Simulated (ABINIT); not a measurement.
# A GW chain in ABINIT: AlPO4 (P6_3mc), part 2 of 3

Aim: the G0W0 gap of AlPO4 (P6_3mc) on LDA, step by step.

ABINIT 10.8.3; LDA and many-body steps on it, plane waves. Known limits of the many-body steps: not at the basis limit; coarse k mesh.

So far. Step 2 (Ground state): The gap is direct, at Γ.

## (3) Bands along the symmetry lines

Level of this step: DFT, LDA, plane waves, norm-conserving pseudopotentials (ABINIT).

The cheap functional maps the bands first; the places of the edges decide which points the dearer methods must see.

run.abi reads:

```
acell 3*1.0 Angstrom
rprim 
  5.286038595291 -0.000000000023 0.000000000000
  -2.643019297626 4.577843708919 0.000000000000
  0.000000000000 0.000000000000 8.629421130000
ntypat 3
znucl 13 15 8
natom 12
typat 1 1 2 2 3 3 3 3 3 3 3 3
xred 
  0.333333333333 0.666666666667 0.061953480000
  0.666666666667 0.333333333333 0.561953480000
  0.666666666667 0.333333333333 0.936991050000
  0.333333333333 0.666666666667 0.436991050000
  0.021461586667 0.510730793333 0.495434450000
  0.510730793333 0.021461586667 0.995434450000
  0.978538413333 0.489269206667 0.995434450000
  0.333333333333 0.666666666667 0.261550200000
  0.666666666667 0.333333333333 0.761550200000
  0.489269206667 0.510730793333 0.495434450000
  0.489269206667 0.978538413333 0.495434450000
  0.510730793333 0.489269206667 0.995434450000
pp_dirpath "pseudos"
pseudos "Al.upf, P.upf, O.upf"
ecut 36
iscf -2
irdden 1
kptopt 0
nkpt 39
kpt 
  0.00000000 0.00000000 0.00000000
  0.12500000 0.00000000 0.00000000
  0.25000000 0.00000000 0.00000000
  0.37500000 0.00000000 0.00000000
  0.50000000 0.00000000 0.00000000
  0.45833333 0.08333333 0.00000000
  0.41666666 0.16666666 0.00000000
  0.37500000 0.25000000 0.00000000
  0.33333333 0.33333333 0.00000000
  0.25000000 0.25000000 0.00000000
  0.16666666 0.16666666 0.00000000
  0.08333333 0.08333333 0.00000000
  0.00000000 0.00000000 0.00000000
  0.00000000 0.00000000 0.12500000
  0.00000000 0.00000000 0.25000000
  0.00000000 0.00000000 0.37500000
  0.00000000 0.00000000 0.50000000
  0.12500000 0.00000000 0.50000000
  0.25000000 0.00000000 0.50000000
  0.37500000 0.00000000 0.50000000
  0.50000000 0.00000000 0.50000000
  0.45833333 0.08333333 0.50000000
  0.41666666 0.16666666 0.50000000
  0.37500000 0.25000000 0.50000000
  0.33333333 0.33333333 0.50000000
  0.25000000 0.25000000 0.50000000
  0.16666666 0.16666666 0.50000000
  0.08333333 0.08333333 0.50000000
  0.00000000 0.00000000 0.50000000
  0.50000000 0.00000000 0.50000000
  0.50000000 0.00000000 0.37500000
  0.50000000 0.00000000 0.25000000
  0.50000000 0.00000000 0.12500000
  0.50000000 0.00000000 0.00000000
  0.33333333 0.33333333 0.50000000
  0.33333333 0.33333333 0.37500000
  0.33333333 0.33333333 0.25000000
  0.33333333 0.33333333 0.12500000
  0.33333333 0.33333333 0.00000000
istwfk *1
nband 47
nbdbuf 10
tolwfr 1e-07
nstep 50
prtwf 0
prtvol 0
indata_prefix "in"
outdata_prefix "out"
tmpdata_prefix "tmp"
```

Started as:

```sh
> OMP_NUM_THREADS=1 mpirun -n 8 abinit run.abi > log
```

Numbers of over 12 decimals in the logs are rounded to 6 here.

Log:

```text
.Version 10.8.3 of ABINIT. v10.8.2 released Aug 2026.

 Symmetries : space group P6_3 m c (#186); Bravais hP (primitive hexag.)
[... echo of the input left out ...]
== DATASET  1 ==================================================================
-   mpi_nproc: 8, omp_nthreads: 1 (-1 if OMP is not activated)

--- !DatasetInfo
iteration_state: {dtset: 1, }
dimensions: {natom: 12, nkpt: 39, mband: 47, nsppol: 1, nspinor: 1, nspden: 1, mpw: 14636, }
cutoff_energies: {ecut:  36.0, pawecutdg:  -1.0, }
electrons: {nelect:   6.40000000E+01, charge:   0.00000000E+00, occopt:   1.00000000E+00, tsmear:   1.00000000E-02, }

 Real(R)+Recip(G) space primitive vectors, cartesian coordinates (Bohr,Bohr^-1):
 R(1)=  9.9891652  0.0000000  0.0000000  G(1)=  0.1001085  0.0577976  0.0000000
 R(2)= -4.9945826  8.6508709  0.0000000  G(2)=  0.0000000  0.1155953  0.0000000
 R(3)=  0.0000000  0.0000000 16.3072426  G(3)=  0.0000000  0.0000000  0.0613224
 Unit cell volume ucvol=  1.4091900E+03 bohr^3
 Angles (23,13,12)=  9.00000000E+01  9.00000000E+01  1.20000000E+02 degrees

 getcut: wavevector=  0.0000  0.0000  0.0000  ngfft=  54  54  90
         ecut(hartree)=     36.000   => boxcut(ratio)=   2.00192

--- Pseudopotential description ------------------------------------------------
- Al Generated using ONCVPSP code by D. R. Hamann
- 13.00000   3.00000  180309                  znucl, zion, pspdat
12 -1012 2 -1 1854                            pspcod,pspxc,lmax,lloc,mmax
     nproj     2     2     2
  pspatm : epsatm=    0.57439143
         --- l  ekb(1:nproj) -->
             0    5.725870    0.726131
             1    6.190420    0.914022
             2   -4.229503   -0.925599
 pspatm: atomic psp has been read  and splines computed

- P Generated using ONCVPSP code by D. R. Hamann
- 15.00000   5.00000  180309                  znucl, zion, pspdat
12 -1012 2 -1 1298                            pspcod,pspxc,lmax,lloc,mmax
     nproj     2     2     2
  pspatm : epsatm=    7.03163270
         --- l  ekb(1:nproj) -->
[...]
pspatm: atomic psp has been read  and splines computed

- O Generated using ONCVPSP code by D. R. Hamann
-  8.00000   6.00000  201201                  znucl, zion, pspdat
12 -1012 2 -1 926                             pspcod,pspxc,lmax,lloc,mmax
     nproj     2     2     1
  pspatm : epsatm=    6.27558587
         --- l  ekb(1:nproj) -->
[...]
2   -1.033686
 pspatm: atomic psp has been read  and splines computed

--------------------------------------------------------------------------------

================================================================================
 prteigrs : about to open file out_EIG
 Non-SCF case, kpt    1 (  0.00000  0.00000  0.00000), residuals and eigenvalues=
  4.06E-08  3.96E-08  4.59E-08  4.24E-08  7.62E-08  8.94E-08  3.65E-08  7.59E-08
[...]
--- !ResultsGS
iteration_state: {dtset: 1, }
comment   : Summary of ground state results
lattice_vectors:
- [  9.9891652,  -0.0000000,   0.0000000, ]
- [ -4.9945826,   8.6508709,   0.0000000, ]
- [  0.0000000,   0.0000000,  16.3072426, ]
lattice_lengths: [   9.98917,    9.98917,   16.30724, ]
lattice_angles: [ 90.000,  90.000, 120.000, ] # degrees, (23, 13, 12)
lattice_volume:   1.4091900E+03
convergence: {deltae:  0.000E+00, res2:  0.000E+00, residm:  9.970E-08, diffor:  0.000E+00, }
etotal    :  -1.51244655E+02
entropy   :   0.00000000E+00
fermie    :  -6.01043434E-02
cartesian_stress_tensor: null
pressure_GPa: null
xred      :
- [  3.3333E-01,   6.6667E-01,   6.1953E-02, Al]
- [  6.6667E-01,   3.3333E-01,   5.6195E-01, Al]
- [  6.6667E-01,   3.3333E-01,   9.3699E-01,  P]
- [  3.3333E-01,   6.6667E-01,   4.3699E-01,  P]
- [  2.1462E-02,   5.1073E-01,   4.9543E-01,  O]
- [  5.1073E-01,   2.1462E-02,   9.9543E-01,  O]
- [  9.7854E-01,   4.8927E-01,   9.9543E-01,  O]
[...]
- [  4.8927E-01,   9.7854E-01,   4.9543E-01,  O]
- [  5.1073E-01,   4.8927E-01,   9.9543E-01,  O]
cartesian_forces: null
force_length_stats: {min: null, max: null, mean: null, }

 Integrated electronic density in atomic spheres:
 ------------------------------------------------
 Atom  Sphere_radius  Integrated_density
[...]
================================================================================

 ----iterations are completed or convergence reached----

 Mean square residual over all n,k,spin=   58.271E-09; max=  99.702E-09
 reduced coordinates (array xred) for   12 atoms
[...]
0.489269206667      0.978538413333      0.495434450000
       0.510730793333      0.489269206667      0.995434450000

 cartesian coordinates (angstrom) at end:
    1      1.3e-11     3.051896     0.534623
    2      2.643019     1.525948     4.849333
    3      2.643019     1.525948     8.085690
[...]
11      1.908e-11     4.479596     4.275313
   12      1.406595     2.239798     8.590023
 length scales=  1.889726125908  1.889726125908  1.889726125908 bohr
              =  1.000000000000  1.000000000000  1.000000000000 angstroms
 prteigrs : about to open file out_EIG
 Eigenvalues (hartree) for nkpt=  39  k points:
 kpt#   1, nband= 47, wtk=  1.00000, kpt=  0.0000  0.0000  0.0000 (reduced coord)
[...]
kpt#   2, nband= 47, wtk=  1.00000, kpt=  0.1250  0.0000  0.0000 (reduced coord)
[...]
kpt#   3, nband= 47, wtk=  1.00000, kpt=  0.2500  0.0000  0.0000 (reduced coord)
[...]
kpt#  38, nband= 47, wtk=  1.00000, kpt=  0.3333  0.3333  0.1250 (reduced coord)
[...]
0.30886    0.30887    0.34523    0.34564    0.35403    0.36571    0.36611
 kpt#  39, nband= 47, wtk=  1.00000, kpt=  0.3333  0.3333  0.0000 (reduced coord)
[...]
-0.13624   -0.13487   -0.09715   -0.09715   -0.09328   -0.08520   -0.08520   -0.06704
   0.22906    0.24382    0.24382    0.24980    0.28036    0.28036    0.29079    0.30254
   0.30254    0.30627    0.34546    0.34726    0.35155    0.36694    0.36853

== END DATASET(S) ==============================================================
================================================================================

 -outvars: echo values of variables after computation  --------
            nband          47
             nkpt          39
          spgroup         186
 [... the other variables as echoed above ...]

 Calculation completed.
```

Wall time 95 s (8 MPI ranks of Arm Neoverse V1, shared host); peak memory 1.1 GiB.

Numbers from this step:

```
gap                        : 5.343 eV
k of the valence top       : 0, 0, 0
k of the conduction bottom : 0, 0, 0
least direct gap           : 5.343 eV
```

The gap is 5.343 eV, as in the run before at this level.

The electronic bands at the labelled points (eV, zero at the top of the highest filled band):

| point | band 29 | band 30 | band 31 | band 32 | band 33 | band 34 | band 35 | band 36 |
| --- | --- | --- | --- | --- | --- | --- | --- | --- |
| Γ | -0.02 | -0.02 | -0.01 | 0.00 | 5.34 | 7.45 | 7.80 | 8.18 |
| halfway | -0.37 | -0.33 | -0.30 | -0.02 | 6.00 | 7.98 | 8.18 | 8.57 |
| M | -0.83 | -0.71 | -0.58 | -0.01 | 7.47 | 7.48 | 8.35 | 8.78 |
| halfway | -0.84 | -0.73 | -0.62 | -0.10 | 7.60 | 7.71 | 8.39 | 9.02 |
| K | -0.90 | -0.68 | -0.68 | -0.19 | 7.87 | 8.27 | 8.27 | 8.43 |
| halfway | -0.53 | -0.44 | -0.26 | -0.08 | 6.20 | 8.07 | 8.39 | 8.62 |
| Γ | -0.02 | -0.02 | -0.01 | 0.00 | 5.34 | 7.45 | 7.80 | 8.18 |
| halfway | -0.13 | -0.13 | 0.00 | 0.00 | 5.54 | 6.79 | 8.24 | 8.26 |
| A | -0.40 | -0.40 | 0.00 | 0.00 | 6.06 | 6.06 | 8.34 | 8.34 |
| halfway | -0.52 | -0.52 | -0.25 | -0.25 | 6.63 | 6.63 | 8.63 | 8.63 |
| L | -0.70 | -0.70 | -0.31 | -0.31 | 7.66 | 7.66 | 8.07 | 8.07 |
| halfway | -0.66 | -0.66 | -0.41 | -0.41 | 7.82 | 7.82 | 8.19 | 8.19 |
| H | -0.61 | -0.61 | -0.51 | -0.51 | 8.09 | 8.09 | 8.36 | 8.36 |
| halfway | -0.49 | -0.49 | -0.33 | -0.33 | 6.80 | 6.80 | 8.70 | 8.70 |
| A | -0.40 | -0.40 | 0.00 | 0.00 | 6.06 | 6.06 | 8.34 | 8.34 |
| jump to L | -0.70 | -0.70 | -0.31 | -0.31 | 7.66 | 7.66 | 8.07 | 8.07 |
| halfway | -0.82 | -0.68 | -0.51 | -0.10 | 7.53 | 7.57 | 8.17 | 8.44 |
| M | -0.83 | -0.71 | -0.58 | -0.01 | 7.47 | 7.48 | 8.35 | 8.78 |
| jump to H | -0.61 | -0.61 | -0.51 | -0.51 | 8.09 | 8.09 | 8.36 | 8.36 |
| halfway | -0.77 | -0.65 | -0.65 | -0.28 | 7.93 | 8.30 | 8.30 | 8.31 |
| K | -0.90 | -0.68 | -0.68 | -0.19 | 7.87 | 8.27 | 8.27 | 8.43 |

## (4) Empty states on the mesh, 3×3×2 mesh, 533 bands

The sums over transitions need many empty states on a uniform mesh; this step solves for them.

run.abi reads:

```
acell 3*1.0 Angstrom
rprim 
  5.286038595291 -0.000000000023 0.000000000000
  -2.643019297626 4.577843708919 0.000000000000
  0.000000000000 0.000000000000 8.629421130000
ntypat 3
znucl 13 15 8
natom 12
typat 1 1 2 2 3 3 3 3 3 3 3 3
xred 
  0.333333333333 0.666666666667 0.061953480000
  0.666666666667 0.333333333333 0.561953480000
  0.666666666667 0.333333333333 0.936991050000
  0.333333333333 0.666666666667 0.436991050000
  0.021461586667 0.510730793333 0.495434450000
  0.510730793333 0.021461586667 0.995434450000
  0.978538413333 0.489269206667 0.995434450000
  0.333333333333 0.666666666667 0.261550200000
  0.666666666667 0.333333333333 0.761550200000
  0.489269206667 0.510730793333 0.495434450000
  0.489269206667 0.978538413333 0.495434450000
  0.510730793333 0.489269206667 0.995434450000
pp_dirpath "pseudos"
pseudos "Al.upf, P.upf, O.upf"
ecut 36
ngkpt 3 3 2
nshiftk 1
shiftk 0 0 0
kptopt 1
chksymbreak 0
iscf -2
irdden 1
istwfk *1
nband 533
nbdbuf 48
tolwfr 1e-09
nstep 60
prtvol 0
indata_prefix "in"
outdata_prefix "out"
tmpdata_prefix "tmp"
```

Started as:

```sh
> OMP_NUM_THREADS=1 mpirun -n 6 abinit run.abi > log
```

Log:

```text
.Version 10.8.3 of ABINIT. v10.8.2 released Aug 2026.

 Symmetries : space group P6_3 m c (#186); Bravais hP (primitive hexag.)
[... echo of the input left out ...]
== DATASET  1 ==================================================================
-   mpi_nproc: 6, omp_nthreads: 1 (-1 if OMP is not activated)

--- !DatasetInfo
iteration_state: {dtset: 1, }
dimensions: {natom: 12, nkpt: 6, mband: 533, nsppol: 1, nspinor: 1, nspden: 1, mpw: 14624, }
cutoff_energies: {ecut:  36.0, pawecutdg:  -1.0, }
electrons: {nelect:   6.40000000E+01, charge:   0.00000000E+00, occopt:   1.00000000E+00, tsmear:   1.00000000E-02, }

 Real(R)+Recip(G) space primitive vectors, cartesian coordinates (Bohr,Bohr^-1):
 R(1)=  9.9891652  0.0000000  0.0000000  G(1)=  0.1001085  0.0577976  0.0000000
 R(2)= -4.9945826  8.6508709  0.0000000  G(2)=  0.0000000  0.1155953  0.0000000
 R(3)=  0.0000000  0.0000000 16.3072426  G(3)=  0.0000000  0.0000000  0.0613224
 Unit cell volume ucvol=  1.4091900E+03 bohr^3
 Angles (23,13,12)=  9.00000000E+01  9.00000000E+01  1.20000000E+02 degrees

 getcut: wavevector=  0.0000  0.0000  0.0000  ngfft=  54  54  90
         ecut(hartree)=     36.000   => boxcut(ratio)=   2.00192

--- Pseudopotential description ------------------------------------------------
- Al Generated using ONCVPSP code by D. R. Hamann
- 13.00000   3.00000  180309                  znucl, zion, pspdat
12 -1012 2 -1 1854                            pspcod,pspxc,lmax,lloc,mmax
     nproj     2     2     2
  pspatm : epsatm=    0.57439143
         --- l  ekb(1:nproj) -->
             0    5.725870    0.726131
             1    6.190420    0.914022
             2   -4.229503   -0.925599
 pspatm: atomic psp has been read  and splines computed

- P Generated using ONCVPSP code by D. R. Hamann
- 15.00000   5.00000  180309                  znucl, zion, pspdat
12 -1012 2 -1 1298                            pspcod,pspxc,lmax,lloc,mmax
     nproj     2     2     2
  pspatm : epsatm=    7.03163270
         --- l  ekb(1:nproj) -->
[...]
pspatm: atomic psp has been read  and splines computed

- O Generated using ONCVPSP code by D. R. Hamann
-  8.00000   6.00000  201201                  znucl, zion, pspdat
12 -1012 2 -1 926                             pspcod,pspxc,lmax,lloc,mmax
     nproj     2     2     1
  pspatm : epsatm=    6.27558587
         --- l  ekb(1:nproj) -->
[...]
2   -1.033686
 pspatm: atomic psp has been read  and splines computed

--------------------------------------------------------------------------------

================================================================================
 prteigrs : about to open file out_EIG
 Non-SCF case, kpt    1 (  0.00000  0.00000  0.00000), residuals and eigenvalues=
  1.79E-10  1.39E-10  1.35E-10  1.63E-10  2.07E-10  1.26E-10  1.37E-10  2.75E-10
[...]
-6.9891E-01 -6.9891E-01 -4.2099E-01 -3.8635E-01 -3.0364E-01 -2.8494E-01
 -2.8494E-01 -2.8478E-01 -2.7723E-01 -2.7723E-01 -1.7542E-01 -1.6002E-01
[...]
3.5397E+00  3.5475E+00  3.5475E+00  3.5514E+00  3.5516E+00  3.5572E+00
  3.5623E+00  3.5640E+00  3.5674E+00  3.5677E+00  3.5703E+00  3.5751E+00
  3.5787E+00  3.5799E+00  3.5811E+00  3.5847E+00  3.6008E+00
 prteigrs : prtvol=0 or 1, do not print more k-points.

--- !ResultsGS
iteration_state: {dtset: 1, }
comment   : Summary of ground state results
lattice_vectors:
- [  9.9891652,  -0.0000000,   0.0000000, ]
- [ -4.9945826,   8.6508709,   0.0000000, ]
- [  0.0000000,   0.0000000,  16.3072426, ]
lattice_lengths: [   9.98917,    9.98917,   16.30724, ]
lattice_angles: [ 90.000,  90.000, 120.000, ] # degrees, (23, 13, 12)
lattice_volume:   1.4091900E+03
convergence: {deltae:  0.000E+00, res2:  0.000E+00, residm:  9.969E-10, diffor:  0.000E+00, }
etotal    :  -1.51244655E+02
entropy   :   0.00000000E+00
fermie    :  -6.01043434E-02
cartesian_stress_tensor: null
pressure_GPa: null
xred      :
- [  3.3333E-01,   6.6667E-01,   6.1953E-02, Al]
- [  6.6667E-01,   3.3333E-01,   5.6195E-01, Al]
- [  6.6667E-01,   3.3333E-01,   9.3699E-01,  P]
- [  3.3333E-01,   6.6667E-01,   4.3699E-01,  P]
- [  2.1462E-02,   5.1073E-01,   4.9543E-01,  O]
- [  5.1073E-01,   2.1462E-02,   9.9543E-01,  O]
- [  9.7854E-01,   4.8927E-01,   9.9543E-01,  O]
[...]
- [  4.8927E-01,   9.7854E-01,   4.9543E-01,  O]
- [  5.1073E-01,   4.8927E-01,   9.9543E-01,  O]
cartesian_forces: null
force_length_stats: {min: null, max: null, mean: null, }

 Integrated electronic density in atomic spheres:
 ------------------------------------------------
 Atom  Sphere_radius  Integrated_density
[...]
================================================================================

 ----iterations are completed or convergence reached----

 Mean square residual over all n,k,spin=   38.283E-11; max=  99.687E-11
 reduced coordinates (array xred) for   12 atoms
[...]
0.489269206667      0.978538413333      0.495434450000
       0.510730793333      0.489269206667      0.995434450000

 cartesian coordinates (angstrom) at end:
    1      1.3e-11     3.051896     0.534623
    2      2.643019     1.525948     4.849333
    3      2.643019     1.525948     8.085690
[...]
11      1.908e-11     4.479596     4.275313
   12      1.406595     2.239798     8.590023
 length scales=  1.889726125908  1.889726125908  1.889726125908 bohr
              =  1.000000000000  1.000000000000  1.000000000000 angstroms
 prteigrs : about to open file out_EIG
 Eigenvalues (hartree) for nkpt=   6  k points:
 kpt#   1, nband=533, wtk=  0.05556, kpt=  0.0000  0.0000  0.0000 (reduced coord)
[...]
3.53383    3.53442    3.53443    3.53965    3.53966    3.54749    3.54752    3.55140
   3.55156    3.55722    3.56228    3.56395    3.56742    3.56775    3.57030    3.57512
   3.57866    3.57986    3.58110    3.58472    3.60077
 prteigrs : prtvol=0 or 1, do not print more k-points.

== END DATASET(S) ==============================================================
================================================================================

 -outvars: echo values of variables after computation  --------
            nband         533
             nkpt           6
          spgroup         186
 [... the other variables as echoed above ...]

 Calculation completed.
```

It took 14 min on 6 MPI ranks; peak memory 1.7 GiB; 83 min of CPU time.

This step gave:

```
gap                                                           : 5.343 eV
k of the valence top                                          : 0, 0, 0
k of the conduction bottom                                    : 0, 0, 0
least direct gap                                              : 5.343 eV
k points computed                                             : 6
lowest point of the top converged band, above the valence top : 94.0341 eV
```

On this mesh the gap is 5.343 eV.

[end of part 2 of 3]

[Paths, hosts, dates, memory and timing lines, banners, echoed tables and standing remarks are left out of the program output.]

[Logs are printed without paths, hosts, clocks, repeated set-up lines and the standing remarks that a program may print on its own settings, such as how far it seeks lower states.]

[Runs of the session that timed out or met a known fault of the program may be left out.]

[Hosts, paths, dates, database ids (printed as entryN), source tags and the programs' standing remarks are cut or masked in the printed files.]

[G0W0 gaps are taken among the corrected bands and points alone; a level outside them can change the order at an edge.]

[Where the unnamed code stands beside ABINIT at settings called matched, ABINIT's density can come from a denser mesh and the files from another edition; pairs whose starting gaps differed by over 0.03 eV were left out, so agreement reads better than it is.]
